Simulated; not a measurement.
## Hyperfine shifts in Na2CoSiO4 from spin-polarised DFT

How far does Co shift the 23Na, 29Si and 17O resonances of Na2CoSiO4 at 298 K?

Method: DFT, PBEsol+U, plane-wave PAW, default files (PAW set soft_2), collinear spin, scalar-relativistic.

## Step 1: The structure

It takes space group Pmn2_1 (No. 31, orthorhombic). The conventional cell has a = 6.301 Å, b = 6.129 Å, c = 5.382 Å, α = 90.00°, β = 90.00°, γ = 90.00°. Nearest to Co lie 4 O at 1.94 to 2.05 Å. Si has 4 O at 1.64 to 1.67 Å nearest. Nearest to Na lie 4 O at 2.26 to 2.36 Å. Nearest to O lie 1 Si at 1.67 Å and 1 Co at 2.05 Å and 2 Na at 2.33 to 2.36 Å. Nearest to O lie 1 Si at 1.64 Å and 1 Co at 1.94 Å and 2 Na at 2.26 Å. O has 1 Si at 1.65 Å and 1 Co at 1.98 Å and 2 Na at 2.28 Å nearest. Farther neighbours and most contacts between anions are not listed.

The cell is a computed entry of the Materials Project; it need not be the form that is stable at ambient conditions. The atoms were relaxed beforehand at this level of theory at fixed cell, with all moments parallel.

## Step 2: The ferromagnetic state

The hyperfine field is read from the state with all Co moments parallel, which stands for the saturated paramagnet. A Hubbard U holds the open shell closer to the ion than the plain functional does, which changes how much spin reaches the ligands.

The input, input.yaml:

```yaml
crystal:
  lattice:
    - [6.300583, 0.0, 0.0]
    - [0.0, 6.1292265, 0.0]
    - [0.0, 0.0, 5.381661]
  atoms:
    - { symbol: Co, position: [0.0, 0.1424648219, 0.0059116259], spin: 3.0 }
    - { symbol: Co, position: [0.5, 0.8575351781, 0.5059116259], spin: 3.0 }
    - { symbol: Si, position: [0.0, 0.8444827852, 0.5079877738] }
    - { symbol: Si, position: [0.5, 0.1555172148, 0.0079877738] }
    - { symbol: Na, position: [0.2479488677, 0.329668706, 0.497014313] }
    - { symbol: Na, position: [0.2520511323, 0.670331294, 0.997014313] }
    - { symbol: Na, position: [0.7479488677, 0.670331294, 0.997014313] }
    - { symbol: Na, position: [0.7520511323, 0.329668706, 0.497014313] }
    - { symbol: O, position: [0.2820899905, 0.2955511113, 0.9325472507] }
    - { symbol: O, position: [0.2179100095, 0.7044488887, 0.4325472507] }
    - { symbol: O, position: [0.7820899905, 0.7044488887, 0.4325472507] }
    - { symbol: O, position: [0.7179100095, 0.2955511113, 0.9325472507] }
    - { symbol: O, position: [0.0, 0.8753451262, 0.811463222] }
    - { symbol: O, position: [0.5, 0.1246548738, 0.311463222] }
    - { symbol: O, position: [0.0, 0.0832913284, 0.3680232508] }
    - { symbol: O, position: [0.5, 0.9167086716, 0.8680232508] }
magnetization:
  spin_polarized: true
kpoints:
  mp_grid: { grid: [4, 4, 5] }
scf:
  lower_state_search: "off"
  occupations: { method: fermi_dirac, width: 0.02 }
hamiltonian:
  xc: pbesol
  hubbard: [{ species: Co, l: d, u_eff: 3.3 }]
output:
  efg:
    contact_densities: true
    quadrupole_moments_barn: { Co: 0.42, Na: 0.104, O: -0.02558 }
  forces: false
  write_density: true
  write_potential: true
  elf: true
  volumetric_format: npy
```

Run with:

```sh
$ dft run input.yaml --threads 4 --pin off --max-ram 8192MiB --backend cpu --events-out ev --progress --plain --runs-dir out
```

Numbers of over 12 decimals in the logs are rounded to 6 here.

The log of the run:

```text
[a pick of lines, long numbers rounded; other set-up, energy and force rows are left out]
Functional definition: PBEsol
Crystal: 16 atoms, lattice volume = 207.827 Å³
Basis set: ecut = 420 eV, 4045 PW (Γ)
Symmetry: 4 space group operations
Magnetic group: BNS 31.123 (UNI 221), of the structure as read, at distance tolerance 5.9e-5 Å
k-points: 27 of 80 (time reversal used)
Functional: x = pbesol(κ = 0.804, μ = 0.123457), c = pbesol(β = 0.046)
SCF iter   1: F=—  HF=-21838.929441 eV  |F-HF|=—  |Δ(HF+E_count)|=         —  Δρ=2.43e-1 (↑5.86e-2 ↓2.43e-1)  dr2=1.55e2  dr2_m=1.83e1  M=4.186 μB ∫|m|=4.186 μB  β_m=0.30  ethr=3.10e-3  ⟨swp⟩=6.3  Hψ=17038  notcnv=0  defer=36
preconditioner: auto → Kerker (q_TF=auto, 2.510 Å⁻¹)  [metal: Δε(μ)=0.011 eV  Ē_g=17.728 eV  σ=0.020 eV  W_gap=0.14  n_scr=48 (ndim 8)  ℏωp=26.0 eV  f_vac=0.000  D(μ)=10.35/eV (n_scr^D=86)]
SCF iter   2: F=—  HF=-21828.755490 eV  |F-HF|=—  |Δ(HF+E_count)|=    1.02e1  Δρ=6.59e-2 (↑5.74e-2 ↓6.59e-2)  dr2=1.80e1  dr2_m=4.45e-1  M=6.220 μB ∫|m|=6.321 μB  β_m=0.30  ethr=3.10e-3  ⟨swp⟩=3.5  Hψ=10020  notcnv=0  defer=544
SCF iter   3: F=—  HF=-21827.224681 eV  |F-HF|=—  |Δ(HF+E_count)|=    1.53e0  Δρ=3.56e-2 (↑2.89e-2 ↓3.56e-2)  dr2=5.95e0  dr2_m=3.29e-1  M=6.000 μB ∫|m|=6.043 μB  β_m=0.30  ethr=3.10e-3  ⟨swp⟩=2.1  Hψ=9010  notcnv=0  defer=563
SCF iter   4: F=—  HF=-21827.364248 eV  |F-HF|=—  |Δ(HF+E_count)|=   1.40e-1  Δρ=2.49e-2 (↑1.85e-2 ↓2.49e-2)  dr2=3.37e0  dr2_m=1.58e-1  M=6.000 μB ∫|m|=6.035 μB  β_m=0.60  ethr=3.10e-3  ⟨swp⟩=2.5  Hψ=6459  notcnv=0  defer=665
SCF iter   5: F=—  HF=-21827.761325 eV  |F-HF|=—  |Δ(HF+E_count)|=   3.97e-1  Δρ=1.53e-2 (↑1.09e-2 ↓1.53e-2)  dr2=1.28e0  dr2_m=1.87e-2  M=6.000 μB ∫|m|=6.044 μB  β_m=0.58  ethr=2.67e-3  ⟨swp⟩=2.7  Hψ=7439  notcnv=0  defer=652
SCF iter   6: F=—  HF=-21827.563102 eV  |F-HF|=—  |Δ(HF+E_count)|=   1.98e-1  Δρ=4.86e-3 (↑3.51e-3 ↓4.86e-3)  dr2=2.56e-1  dr2_m=9.93e-3  M=6.000 μB ∫|m|=6.037 μB  β_m=0.79  ethr=1.01e-3  ⟨swp⟩=2.6  Hψ=7032  notcnv=0  defer=664
SCF iter   7: F=—  HF=-21827.521917 eV  |F-HF|=—  |Δ(HF+E_count)|=   4.12e-2  Δρ=2.45e-3 (↑1.70e-3 ↓2.45e-3)  dr2=4.90e-2  dr2_m=1.57e-3  M=6.000 μB ∫|m|=6.033 μB  β_m=0.84  ethr=2.03e-4  ⟨swp⟩=3.0  Hψ=6599  notcnv=0  defer=677
SCF iter   8: F=—  HF=-21827.523953 eV  |F-HF|=—  |Δ(HF+E_count)|=   2.04e-3  Δρ=2.20e-3 (↑1.48e-3 ↓2.20e-3)  dr2=2.33e-2  dr2_m=5.66e-4  M=6.000 μB ∫|m|=6.032 μB  β_m=0.92  ethr=3.89e-5  ⟨swp⟩=2.9  Hψ=5988  notcnv=0  defer=675
SCF iter   9: F=—  HF=-21827.520745 eV  |F-HF|=—  |Δ(HF+E_count)|=   3.21e-3  Δρ=6.22e-4 (↑5.45e-4 ↓6.22e-4)  dr2=2.87e-3  dr2_m=2.63e-5  M=6.000 μB ∫|m|=6.033 μB  β_m=0.85  ethr=1.85e-5  ⟨swp⟩=2.4  Hψ=7584  notcnv=0  defer=675
SCF iter  10: F=—  HF=-21827.520437 eV  |F-HF|=—  |Δ(HF+E_count)|=   3.08e-4  Δρ=3.09e-4 (↑2.39e-4 ↓3.09e-4)  dr2=7.52e-4  dr2_m=7.89e-6  M=6.000 μB ∫|m|=6.033 μB  β_m=0.92  ethr=2.28e-6  ⟨swp⟩=2.0  Hψ=6863  notcnv=0  defer=675
SCF iter  11: F=—  HF=-21827.520532 eV  |F-HF|=—  |Δ(HF+E_count)|=   9.56e-5  Δρ=1.41e-4 (↑1.32e-4 ↓1.41e-4)  dr2=3.00e-4  dr2_m=2.72e-6  M=6.000 μB ∫|m|=6.033 μB  β_m=0.96  ethr=5.97e-7  ⟨swp⟩=2.0  Hψ=5578  notcnv=0  defer=675
SCF iter  12: F=—  HF=-21827.520584 eV  |F-HF|=—  |Δ(HF+E_count)|=   5.16e-5  Δρ=1.15e-4 (↑9.01e-5 ↓1.15e-4)  dr2=9.38e-5  dr2_m=2.03e-6  M=6.000 μB ∫|m|=6.033 μB  β_m=0.98  ethr=2.38e-7  ⟨swp⟩=2.0  Hψ=5586  notcnv=0  defer=675
SCF iter  13: F=—  HF=-21827.520586 eV  |F-HF|=—  |Δ(HF+E_count)|=   2.05e-6  Δρ=6.81e-5 (↑5.12e-5 ↓6.81e-5)  dr2=2.52e-5  dr2_m=8.73e-7  M=6.000 μB ∫|m|=6.033 μB  β_m=0.99  ethr=7.45e-8  ⟨swp⟩=2.0  Hψ=6790  notcnv=0  defer=675
SCF iter  14: F=—  HF=-21827.520617 eV  |F-HF|=—  |Δ(HF+E_count)|=   3.16e-5  Δρ=7.23e-5 (↑4.47e-5 ↓7.23e-5)  dr2=1.45e-5  dr2_m=7.50e-7  M=6.000 μB ∫|m|=6.033 μB  β_m=0.98  ethr=2.00e-8  ⟨swp⟩=2.0  Hψ=7169  notcnv=0  defer=675
SCF iter  15: F=—  HF=-21827.520624 eV  |F-HF|=—  |Δ(HF+E_count)|=   6.19e-6  Δρ=3.66e-5 (↑2.51e-5 ↓3.66e-5)  dr2=4.22e-6  dr2_m=3.11e-7  M=6.000 μB ∫|m|=6.033 μB  β_m=0.99  ethr=1.15e-8  ⟨swp⟩=2.0  Hψ=7155  notcnv=0  defer=675
SCF iter  16: F=—  HF=-21827.520633 eV  |F-HF|=—  |Δ(HF+E_count)|=   9.02e-6  Δρ=2.75e-5 (↑1.89e-5 ↓2.75e-5)  dr2=2.15e-6  dr2_m=1.81e-7  M=6.000 μB ∫|m|=6.033 μB  β_m=0.97  ethr=3.35e-9  ⟨swp⟩=2.0  Hψ=7175  notcnv=0  defer=675
SCF iter  17: F=—  HF=-21827.520637 eV  |F-HF|=—  |Δ(HF+E_count)|=   4.44e-6  Δρ=2.13e-5 (↑1.76e-5 ↓2.13e-5)  dr2=2.05e-6  dr2_m=9.26e-8  M=6.000 μB ∫|m|=6.033 μB  β_m=0.98  ethr=1.71e-9  ⟨swp⟩=2.0  Hψ=7155  notcnv=0  defer=675
SCF iter  18: F=—  HF=-21827.520640 eV  |F-HF|=—  |Δ(HF+E_count)|=   2.76e-6  Δρ=1.64e-5 (↑1.19e-5 ↓1.64e-5)  dr2=1.09e-6  dr2_m=4.30e-8  M=6.000 μB ∫|m|=6.033 μB  β_m=0.94  ethr=1.63e-9  ⟨swp⟩=2.0  Hψ=7101  notcnv=0  defer=675
SCF iter  19: F=—  HF=-21827.520642 eV  |F-HF|=—  |Δ(HF+E_count)|=   1.73e-6  Δρ=5.25e-6 (↑4.12e-6 ↓5.25e-6)  dr2=1.97e-7  dr2_m=5.43e-9  M=6.000 μB ∫|m|=6.033 μB  β_m=0.90  ethr=8.63e-10  ⟨swp⟩=2.0  Hψ=7105  notcnv=0  defer=675
SCF iter  20: F=-21827.520642 eV  HF=-21827.520642 eV  |F-HF|=2.49e-9  |Δ(HF+E_count)|=   1.71e-7  Δρ=3.00e-6 (↑2.17e-6 ↓3.00e-6)  dr2=5.16e-8  dr2_m=1.13e-9  M=6.000 μB ∫|m|=6.033 μB  ethr=7.94e-11  ⟨swp⟩=11.7  Hψ=18545  notcnv=0
SCF 1 converged in 20 iterations: F = -21827.520642 eV  dr2 = 5.16e-8
SCF converged after 20 iterations
Magnetization: 6.0000 μB (66.0000 up, 60.0000 down)
Absolute magnetization: 6.0293 μB (∫|ρ↑−ρ↓|, with the PAW one-centre terms)
Per-site moments (μB) at R_I (Å): [(2.432041, 0.801526), (2.432041, 0.801526), (0.00447097, 0.678200), (0.00447097, 0.678200), (0.000364451, 0.931382), (0.000364451, 0.931382), (0.000364451, 0.931382), (0.000364451, 0.931382), (0.040921, 0.688582), (0.040921, 0.688582), (0.040921, 0.688582), (0.040921, 0.688582), (0.051590, 0.678200), (0.051590, 0.678200), (0.044555, 0.679039), (0.044555, 0.679039)]
Free energy (F): -21827.520642 eV
Fermi energy:    6.403964 eV
--- PAW observables at the nuclei: V_zz in 10²¹ V/m², potentials from the cell's mean, atoms counted from 1 ---
  atom   1  Co V_zz =    +3.638540   η = 0.9454   by run symmetry: allowed   C_q = +36.9514 MHz
            electrostatic potential = -3379.668517 V   contact ρ = 114425.965347 e/Å³   contact ρ_s (e/Å³): all electrons -2.684268, valence +4.136955
  atom   2  Co V_zz =    +3.638540   η = 0.9454   by run symmetry: allowed   C_q = +36.9514 MHz
            electrostatic potential = -3379.668517 V   contact ρ = 114425.965347 e/Å³   contact ρ_s (e/Å³): all electrons -2.684268, valence +4.136955
  atom   3  Si V_zz =    +0.738107   η = 0.6989   by run symmetry: allowed
            electrostatic potential = -1356.775096 V   contact ρ = 12753.842262 e/Å³   contact ρ_s (e/Å³): all electrons +0.206528, valence +0.209291
  atom   4  Si V_zz =    +0.738107   η = 0.6989   by run symmetry: allowed
            electrostatic potential = -1356.775096 V   contact ρ = 12753.842262 e/Å³   contact ρ_s (e/Å³): all electrons +0.206528, valence +0.209291
  atom   5  Na V_zz =    -1.283859   η = 0.4730   by run symmetry: allowed   C_q = -3.2285 MHz
            electrostatic potential = -978.193936 V   contact ρ = 5876.442342 e/Å³   contact ρ_s (e/Å³): all electrons -0.003527, valence -0.003178
  atom   6  Na V_zz =    -1.283859   η = 0.4730   by run symmetry: allowed   C_q = -3.2285 MHz
            electrostatic potential = -978.193936 V   contact ρ = 5876.442342 e/Å³   contact ρ_s (e/Å³): all electrons -0.003527, valence -0.003178
  atom   7  Na V_zz =    -1.283859   η = 0.4730   by run symmetry: allowed   C_q = -3.2285 MHz
            electrostatic potential = -978.193936 V   contact ρ = 5876.442342 e/Å³   contact ρ_s (e/Å³): all electrons -0.003527, valence -0.003178
  atom   8  Na V_zz =    -1.283859   η = 0.4730   by run symmetry: allowed   C_q = -3.2285 MHz
            electrostatic potential = -978.193936 V   contact ρ = 5876.442342 e/Å³   contact ρ_s (e/Å³): all electrons -0.003527, valence -0.003178
  atom   9  O  V_zz =    +5.962403   η = 0.5643   by run symmetry: allowed   C_q = -3.6879 MHz
            electrostatic potential = -620.098320 V   contact ρ = 2142.166131 e/Å³   contact ρ_s (e/Å³): all electrons +0.336981, valence +0.410225
  atom  10  O  V_zz =    +5.962403   η = 0.5643   by run symmetry: allowed   C_q = -3.6879 MHz
            electrostatic potential = -620.098320 V   contact ρ = 2142.166131 e/Å³   contact ρ_s (e/Å³): all electrons +0.336981, valence +0.410225
  atom  11  O  V_zz =    +5.962403   η = 0.5643   by run symmetry: allowed   C_q = -3.6879 MHz
            electrostatic potential = -620.098320 V   contact ρ = 2142.166131 e/Å³   contact ρ_s (e/Å³): all electrons +0.336981, valence +0.410225
  atom  12  O  V_zz =    +5.962403   η = 0.5643   by run symmetry: allowed   C_q = -3.6879 MHz
            electrostatic potential = -620.098320 V   contact ρ = 2142.166131 e/Å³   contact ρ_s (e/Å³): all electrons +0.336981, valence +0.410225
  atom  13  O  V_zz =    +6.155905   η = 0.8409   by run symmetry: allowed   C_q = -3.8076 MHz
            electrostatic potential = -620.369098 V   contact ρ = 2141.652704 e/Å³   contact ρ_s (e/Å³): all electrons +0.401443, valence +0.494942
  atom  14  O  V_zz =    +6.155905   η = 0.8409   by run symmetry: allowed   C_q = -3.8076 MHz
            electrostatic potential = -620.369098 V   contact ρ = 2141.652704 e/Å³   contact ρ_s (e/Å³): all electrons +0.401443, valence +0.494942
  atom  15  O  V_zz =    +6.248146   η = 0.8443   by run symmetry: allowed   C_q = -3.8646 MHz
            electrostatic potential = -620.295318 V   contact ρ = 2141.760996 e/Å³   contact ρ_s (e/Å³): all electrons +0.362922, valence +0.442925
  atom  16  O  V_zz =    +6.248146   η = 0.8443   by run symmetry: allowed   C_q = -3.8646 MHz
            electrostatic potential = -620.295318 V   contact ρ = 2141.760996 e/Å³   contact ρ_s (e/Å³): all electrons +0.362922, valence +0.442925
--- Band table (eV; the first three rows and the last of 54) ---
  k-point 0 ↑: bands = ["-90.4197", "-90.4197", "-53.9156", "-53.9155", "-53.8331", "-53.8331", "-53.7479", "-53.7478", "-44.4519", "-44.4493", "-44.4449", "-44.4424", "-16.6912", "-16.6756", "-16.5886", "-16.5705", "-16.5616", "-16.5480", "-16.5442", "-16.5438", "-16.5409", "-16.5337", "-16.5131", "-16.4988", "-13.5287", "-13.2209", "-12.1070", "-12.0745", "-12.0643", "-12.0005", "-11.9751", "-11.9474", "-1.6274", " [...]
  k-point 1 ↑: bands = ["-90.4197", "-90.4197", "-53.9156", "-53.9156", "-53.8331", "-53.8331", "-53.7479", "-53.7479", "-44.4516", "-44.4496", "-44.4447", "-44.4426", "-16.6893", "-16.6767", "-16.5923", "-16.5710", "-16.5694", "-16.5476", "-16.5451", "-16.5428", "-16.5421", "-16.5380", "-16.5069", "-16.4978", "-13.4822", "-13.2273", "-12.1246", "-12.0546", "-12.0535", "-12.0018", "-11.9983", "-11.9651", "-1.6355", " [...]
  k-point 2 ↑: bands = ["-90.4197", "-90.4197", "-53.9156", "-53.9156", "-53.8331", "-53.8331", "-53.7479", "-53.7479", "-44.4510", "-44.4502", "-44.4441", "-44.4433", "-16.6848", "-16.6800", "-16.5941", "-16.5848", "-16.5688", "-16.5592", "-16.5465", "-16.5451", "-16.5378", "-16.5356", "-16.5000", "-16.4972", "-13.3726", "-13.2713", "-12.1267", "-12.0722", "-12.0297", "-12.0194", "-12.0100", "-11.9873", "-1.6331", " [...]
  k-point 26 ↓: bands = ["-87.3064", "-87.3064", "-50.8468", "-50.8468", "-50.7574", "-50.7574", "-50.7368", "-50.7368", "-44.4473", "-44.4473", "-44.4463", "-44.4463", "-16.6202", "-16.6202", "-16.6154", "-16.6154", "-16.5827", "-16.5827", "-16.5709", "-16.5709", "-16.5149", "-16.5149", "-16.5134", "-16.5134", "-13.1556", "-13.1556", "-12.0543", "-12.0543", "-11.9146", "-11.9146", "-11.8812", "-11.8812", "-1.1896",  [...]
Occupation matrices written to <dir>
```

The job ended after 55 s (4 threads of Arm Neoverse V1, shared host; peak memory 1.2 GiB).

The cell holds 6.00 μB on 2 Co, so S = 1.50. The contact field is B = (2μ₀/3) μB ρ_s, 7.769 T for 1 e/Å³, and A_iso = γB/(2πS) sums over all ions. The valence part leaves out the polarisation of the shells that the files keep in the core (H has none; for Li and Na most or all inner electrons count as valence):

| site | atom | atoms in cell | links to Co | field (T) | valence part (T) | A_iso (MHz) |
| --- | --- | --- | --- | --- | --- | --- |
| Na | 5 | 4 | 4 Co through links of 99 to 103° (3) and 111° (1) | -0.0274 | -0.0247 | -0.206 |
| Si | 3 | 2 | 4 Co through links of 116° (2) and 128° (2) | 1.60 | 1.63 | -9.06 |
| O(1) | 9 | 4 | bonded to 1 Co at 2.05 Å | 2.62 | 3.19 | -10.1 |
| O(2) | 13 | 2 | bonded to 1 Co at 1.94 Å | 3.12 | 3.85 | -12.0 |
| O(3) | 15 | 2 | bonded to 1 Co at 1.98 Å | 2.82 | 3.44 | -10.9 |

Spin density in the bc plane at fractional x = 0.000, with atoms of Co and Si and O within 0.2 Å of it.

Ten even steps from '_' (0.00 × 1e0 e/Å³) to '@' (7.77 × 1e0 e/Å³), each cell a mean:
```
__..==::__________________________
__________________________________
__________________________________
__________________________________
__________________________________
__________________________________
__________________________________
__________________________________
__________________________________
__________________________________
__________________________________
__________________________________
____::..__________________________
__::@@++__________________________
```
Columns run along b (6.1 Å), rows up along c (5.4 Å). Atoms in or near the plane, at fractional coordinates: Co at (0.14, 0.01), Si at (0.84, 0.51), O at (0.88, 0.81), O at (0.08, 0.37).

[end of part 1 of 2]

[Logs are printed without paths, hosts, clocks, repeated set-up lines and the standing remarks that a program may print on its own settings, such as how far it seeks lower states.]

[Hosts, paths, dates, database ids (printed as entryN), source tags and the programs' standing remarks are cut or masked in the printed files.]
